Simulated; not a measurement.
# Calculated records

```cif
data_k3mof6
_symmetry_space_group_name_H-M 'Fm-3m'
_symmetry_Int_Tables_number 225
_cell_length_a 8.9930
_cell_length_b 8.9930
_cell_length_c 8.9930
_cell_angle_alpha 90.000
_cell_angle_beta 90.000
_cell_angle_gamma 90.000
_cell_volume 727.29
loop_
_atom_site_label
_atom_site_type_symbol
_atom_site_symmetry_multiplicity
_atom_site_Wyckoff_symbol
_atom_site_fract_x
_atom_site_fract_y
_atom_site_fract_z
_atom_site_occupancy
Mo1 Mo 4 a 0.00000 0.00000 0.00000 1
K1 K 8 c 0.25000 0.75000 0.75000 1
K2 K 4 b 0.50000 0.00000 0.00000 1
F1 F 24 e 0.77252 0.00000 0.00000 1
_calc_subject 'Effective band structure of K3MoF6'
_calc_method 'DFT, r2SCAN, plane-wave PAW, default files, scalar-relativistic'
_calc_program 'unnamed code'
_calc_settings 'cutoff 500 eV, 6×6×6 k-mesh, Fermi-Dirac occupations, smearing width 0.02 eV, collinear spin, photon energies (21.2, 60, 1486.7, 9251.7) eV, gaussian fwhm 0.1 eV, lorentzian fwhm at zero 0.2 eV, lorentzian slope 0.03 eV per eV, sample temperature 300 K, light linear, analyser angle 54.7 deg from the beam (unpolarised) or the polarisation (linear), emission gaussian fwhm 0.2 eV, DOS k mesh 8×8×8, DOS method tetrahedron, spectral half width 0.08 eV, supercell matrix ([0, 1, 1], [1, 0, 1], [1, 1, 0]), primitive lattice ([4.496478, 0.0, 0.0], [0.0, 4.496478, 0.0], [0.0, 0.0, 4.496478]) Å, paw, starting moments 0.6 0 0 0 0 0 0 0 0 0 μB'
_calc_cost '1 run, 88 s in all on 4 threads of AMD EPYC 7R13 (Zen 3), shared host (the runs of this entry)'
_calc_notes 'The run is spin-polarised, with a total moment of 3.00 μB a cell (absolute 3.09). The program’s warnings: stability check not made. Semilocal Kohn–Sham gaps are too small.'
_calc_least_gap_of_the_main_run_on_its_meshes_and_path '2.32 eV'
_calc_valence_top_among_the_solved_points '0.00 eV, weight 0.50 at (0.00, 0.50, 0.00) of the small cell's zone'
_calc_conduction_bottom_among_the_solved_points '2.32 eV, weight 0.97 at (0.00, 0.00, 0.00) of the small cell's zone'
_calc_weight_of_the_stored_levels_near_the_edges_6_ev_each_way_at_most_held_by_levels_of_under_half_a_state '12 %, in 7.2 levels a point'
_calc_strongest_listed_peak_within_13_ev_of_the_zero_at_1486p7_ev '0.0 eV binding, mostly Mo 4d'
_calc_strongest_listed_peak_within_13_ev_of_the_zero_at_21p2_ev '5.2 eV binding, mostly F 2p'
_calc_mo_4d_centre_of_the_filled_part '-4.08 eV (4.2 states an atom)'
```

[Logs are printed without paths, hosts, clocks, repeated set-up lines and the standing remarks that a program may print on its own settings, such as how far it seeks lower states.]

[Hosts, paths, dates, database ids (printed as entryN), source tags and the programs' standing remarks are cut or masked in the printed files.]

[Maps of the electrostatic potential energy from the program leave out the sawtooth potential of an applied field or a dipole correction, so their vacuum need not be flat; work functions include it.]
